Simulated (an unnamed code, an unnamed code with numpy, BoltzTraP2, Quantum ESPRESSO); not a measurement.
# Quantum ESPRESSO and the unnamed code on the carriers of BN, part 4 of 4

How far can the band-edge numbers of BN be trusted? Compute them twice, with different programs.

Quantum ESPRESSO 7.5 and the unnamed code; DFT LDA, scalar-relativistic, plane waves, PseudoDojo norm-conserving pseudopotentials.

So far. Step 8 (Modes, infrared intensities and the static constant …): The highest mode in this list at Γ, 1388.9 cm⁻¹, has its largest share on B (56 % of the kinetic energy). The strongest infrared line lies at 1389 cm⁻¹ (A I+R), followed by 1388 (A I+R) and 766 (A I+R). Step 9 (Bands over the whole zone, the unnamed code): On this path the gap is indirect, 3.25 eV, with the valence top between M2 and D and the conduction bottom at Y2. The least direct gap is 4.45 eV.

## Step 10: Effective masses, the unnamed code

The input, input.yaml:

```yaml
crystal:
  lattice:
    - [2.4873214636, -0.0023825532, 0.0020700778]
    - [-1.23846411, 2.1570769714, -0.0019007142]
    - [-0.6220021541, -1.0790088775, 3.2474071092]
  atoms:
    - { symbol: B, position: [0.002546216, 0.002246162, -0.006595019] }
    - { symbol: "N", position: [0.336111181, 0.668676235, 0.993400019] }
kpoints:
  mp_grid: { grid: [10, 10, 10] }
hamiltonian:
  xc: lda
  pseudopotentials: { kind: nc, accuracy: standard }
scf:
  occupations: { method: gaussian, width: 0.01 }
  n_extra_bands: 8
output:
  eigenvalues: true
  eigenstates:
    kpoints:
      - [-0.5, -0.5, -0.5]
      - [-0.496833044, -0.501576861, -0.500791958]
      - [-0.500003034, -0.497253524, -0.501373837]
      - [-0.499997364, -0.50000242, -0.495865273]
      - [-0.497762769, -0.499172958, -0.501531448]
      - [-0.497758479, -0.503057061, -0.499588549]
      - [-0.49775876, -0.501116721, -0.497636305]
      - [-0.497762488, -0.501113298, -0.503483692]
      [... 98 more points cut here ...]
basis:
  ecutwfc: 1142.88
checkpoint:
  read: start.run
  write: ck
  compress: false
  write_wavefunctions: false
  write_every: 100000
```

Launch:

```sh
> dft run input.yaml --threads 4 --pin off --max-ram 9216MiB --backend cpu --events-out ev --progress --plain --runs-dir out
```

What it wrote:

```text
[...]
Crystal: 2 atoms, lattice volume = 17.414 Å³
Basis set: ecut = 1142.88 eV, 1541 PW (Γ)
Bands: 12, of which v1, the nominal top of the filled ones, is band 4 counted from 1 (3 counted from 0)
Symmetry: 2 space group operations
[...]
k-points: 282 of 1000 (time reversal used)
[...]
Fermi energy:    6.659048 eV
[...]
--- Band table (eV; the first three rows and the last of 282) ---
  k-point 0: bands = [-12.9238, 0.7007, 3.4944, 3.4983, 9.9123, 16.5210, 16.6456, 18.0217, ... 4 higher]
  k-point 1: bands = [-12.8911, 0.4053, 3.4936, 3.4960, 10.4111, 16.5253, 16.6264, 18.0113, ... 4 higher]
  k-point 2: bands = [-12.8035, -0.2781, 3.4813, 3.5000, 11.6704, 16.5369, 16.5768, 17.9724, ... 4 higher]
  k-point 281: bands = [-9.4518, -3.9545, 0.5600, 3.1579, 8.3327, 14.9794, 19.6798, 24.1572, ... 4 higher]
[key lines of the parts left out:]
SCF converged after 2 iterations
Free energy (F): -365.209961 eV
```

Elapsed: 4.4 s, on 4 threads of Arm Neoverse V2, shared host; peak memory 0.46 GiB.

Principal masses from central differences at 0.008 and 0.03 1/Å; none where several bands meet, where no mass tensor could be fitted or where the gap at the point is too small for a parabola. Band extrema:

```tsv
band	point	k1	k2	k3	valleys in the zone	degeneracy	E - E_VBM (eV)	direct gap there (eV)	m1 (m_e)	m2 (m_e)	m3 (m_e)	DOS mass of one valley (m_e)	conductivity mass (m_e)	non-parabolicity (1/eV)
conduction	Y_2	-0.5	-0.5	-0.5	1	1	3.245	5.175	0.211	0.737	2.3	0.71	0.459	-
valence	(-0.63,0.37,0.13)	0.366	0.366	0.134	2	1	0	5.038	0.652	0.791	1.8	0.976	0.895	-
```

Cartesian directions of the cell. Directional masses, by row:

```tsv
band	point	branch from the edge	offset from the edge (eV)	m along 100 (m_e)	m along 010 (m_e)	m along 001 (m_e)	m along 110 (m_e)	m along 101 (m_e)	m along 011 (m_e)	m along 111 (m_e)
conduction	Y_2	1	0	0.273	0.659	0.737	1.39	0.399	0.695	1.07
valence	(-0.63,0.37,0.13)	1	0	0.683	0.751	1.81	0.78	0.982	1.07	0.961
```

The refined gap is 3.245 eV, 102 meV under the value on the ground-state mesh, which misses an extremum.

## Step 11: Transport from the interpolated bands, the unnamed code

This step: DFT LDA, scalar-relativistic, plane waves, PseudoDojo norm-conserving pseudopotentials (unnamed code with numpy post-processing).

Numbers from this step:

```yaml
hole_density_of_states_mass_at_300_k: 1.33 m_e, all valleys
electron_density_of_states_mass_at_300_k: 0.661 m_e, all valleys; rough where light
```

Mean of the diagonal. Seebeck coefficient, 900 K against n-type doping:

```tsv
n-type doping (cm^-3)	Seebeck coefficient, 900 K (μV/K)
1.0e17	-786
1.0e18	-588
3.0e18	-493
1.0e19	-390
3.0e19	-298
1.0e20	-202
3.0e20	-
1.0e21	-
```

Mean of the diagonal. Table of Seebeck coefficient by p-type doping:

```tsv
p-type doping (cm^-3)	600 K (μV/K)	900 K (μV/K)
1.0e17	838	901
1.0e18	640	703
3.0e18	545	608
1.0e19	442	505
3.0e19	349	411
1.0e20	250	310
3.0e20	-	224
1.0e21	-	145
```

Settings: bands on 8×8×8 points, 833 star functions (5 a point), sums on 50×50×33; no shift of the gap.

The thermal density-of-states mass of electrons, 0.66 mₑ, agrees with 0.71 mₑ from the curvature and the valley count.

## Step 12: Deformation potentials, the unnamed code

Numbers from this step:

```yaml
modulus_for_uniform_scaling_voigt: 255.7 GPa
conduction_volume_potential: 3.402 eV, from the electrostatic potential at the nuclei
valence_volume_potential: 3.35 eV, from the electrostatic potential at the nuclei
longitudinal_constants: 922.3, 919.1, 31.4 GPa, along x, y and z of the run's Cartesian frame, ions relaxed
effective_acoustic_potentials: 4.19, 4.94 eV, electrons and holes, as the scattering model takes them: the volume part, with a shear part where a uniaxial potential or b and d were obtained; below cubic symmetry the r.m.s. over the strain directions that were run, each counted once
volume_deformation_potential_of_the_gap: 0.052 eV, dE_gap/dlnV
```

Central differences at +-0.005; hydro per unit volume strain; mean over a degenerate set; potential at the nuclei: smooth potential under a Gaussian of 0.2 Å, mean over atoms; neither reference gives absolute potentials. Deformation, by row:

```tsv
strain	band	point	kx (Å⁻¹)	ky (Å⁻¹)	kz (Å⁻¹)	dE/d(strain), from the electrostatic potential at the nuclei (eV)	the same from the deepest semicore band (eV)	lowest branch less the mean (eV)	highest branch less the mean (eV)
hydro	conduction	Y_2	-1.262	0.731	-0.966	3.402	-	-	-
hydro	valence	(-0.63,0.37,0.13)	-0.923	1.316	0.001	3.35	-	-	-
xx	conduction	Y_2	-1.262	0.731	-0.966	0.039	-	-	-
xx	valence	(-0.63,0.37,0.13)	-0.923	1.316	0.001	5.614	-	-	-
yy	conduction	Y_2	-1.262	0.731	-0.966	5.777	-	-	-
yy	valence	(-0.63,0.37,0.13)	-0.923	1.316	0.001	6.205	-	-	-
zz	conduction	Y_2	-1.262	0.731	-0.966	4.4	-	-	-
zz	valence	(-0.63,0.37,0.13)	-0.923	1.316	0.001	-1.771	-	-	-
```

One per cent more volume, by uniform scaling, moves the gap of 3.25 eV by +1 meV.

## Step 13: Zone-centre phonons and dielectric response, the unnamed code

The force constants come from the linear response of the density to a displacement.

This step: DFT LDA, scalar-relativistic, plane waves, PseudoDojo norm-conserving pseudopotentials (unnamed code).

input.yaml, the sections that differ from step 10:

```yaml
scf:
  occupations: { method: fixed }
output:
  eigenvalues: true
phonons:
  method: dfpt
  dielectric: true
  rigid_motions: translations
# crystal, kpoints, hamiltonian, basis: as in step 10
# checkpoint: removed
```

What it wrote:

```text
[...]
optical modes at Γ + LO–TO along q̂ = [1.0000, 0.0000, 0.0000]:
      ω (cm⁻¹)  modes    IR ((D/Å)²/amu)
[...]
optical modes at Γ + LO–TO along q̂ = [0.0000, 1.0000, 0.0000]:
      ω (cm⁻¹)  modes    IR ((D/Å)²/amu)
[...]
1616.79      1            27.2815
  optical modes at Γ + LO–TO along q̂ = [0.0000, 0.0000, 1.0000]:
      ω (cm⁻¹)  modes    IR ((D/Å)²/amu)
        824.92      1             2.1072
       1388.28      1            27.1953
       1388.92      1            27.3102
[key lines of the parts left out:]
SCF converged after 9 iterations
Free energy (F): -365.209961 eV
Fermi energy:    4.985358 eV
```

The job ended after 49 s (4 threads; peak memory 1 GiB).

Numbers from this step:

| Property | Result |
| --- | --- |
| VBM k | 0.4, 0.4, 0.1 |
| CBM k | -0.5, -0.5, -0.5 |
| Γ frequencies | 0, 0, 0, 766.1, 1388, 1389 cm⁻¹ (negative: imaginary), no LO-TO term |
| point group | m |

ε∞:

```
 4.89 -0.01  0.00
-0.01  4.88  0.00
 0.00  0.00  2.76
```

ε₀ (ions relaxed, fixed cell):

```
 6.62 -0.01  0.00
-0.01  6.61  0.00
 0.00  0.00  3.20
```

Born charge (rows field, columns displacement) (e), principal values of the symmetric part by kind of site:

```tsv
atom	atoms with these values	low	middle	high	mean
B1	1	0.75	2.68	2.69	2.04
N2	1	-2.69	-2.68	-0.75	-2.04
```

In full for B1:

```
2.68 0.00 0.00
0.00 2.69 0.00
0.00 0.00 0.75
```

The ions raise the dielectric constant from 4.18 to 5.48, as means over the axes. At Γ itself the modes leave out the LO-TO term; with it the longitudinal polar modes lie above their transverse partners.

## Step 14: Outcome

* gap: 3.25 (Quantum ESPRESSO), 3.25 (unnamed code) eV
* electron conductivity mass: 0.46 (Quantum ESPRESSO), 0.459 (unnamed code) mₑ
* ε∞: 4.18 (Quantum ESPRESSO), 4.18 (unnamed code)
* static dielectric constant: 5.48 (Quantum ESPRESSO), 5.48 (unnamed code)

What this shows: The gaps differ by 0 meV. Among the quantities of the table that exceed 0.2 in their units, and the masses, the largest relative difference is in the electron conductivity mass (0.2 %), and the median over these 4 is 0.0 %. Both programs use PseudoDojo norm-conserving potentials at the same cutoff, so what differs comes mostly from numerical settings: meshes, grids and thresholds, and the steps for the masses, which are longer in Quantum ESPRESSO away from Γ. Potentials of a single edge depend on each program's reference level, so only differences of edges are ranked here. The runs shown took, of CPU time, 3.8 min in the unnamed code, on shared hosts. The structure was relaxed in Quantum ESPRESSO beforehand. The strained runs behind the potentials are not shown. Semilocal functionals usually give gaps that are too small, and light masses that are too light along with them.

[Launcher and loader lines and one remark on files are left out of these logs.]

[Logs are printed without paths, hosts, clocks, repeated set-up lines and the standing remarks that a program may print on its own settings, such as how far it seeks lower states.]

[Hosts, paths, dates, database ids (printed as entryN), source tags and the programs' standing remarks are cut or masked in the printed files.]
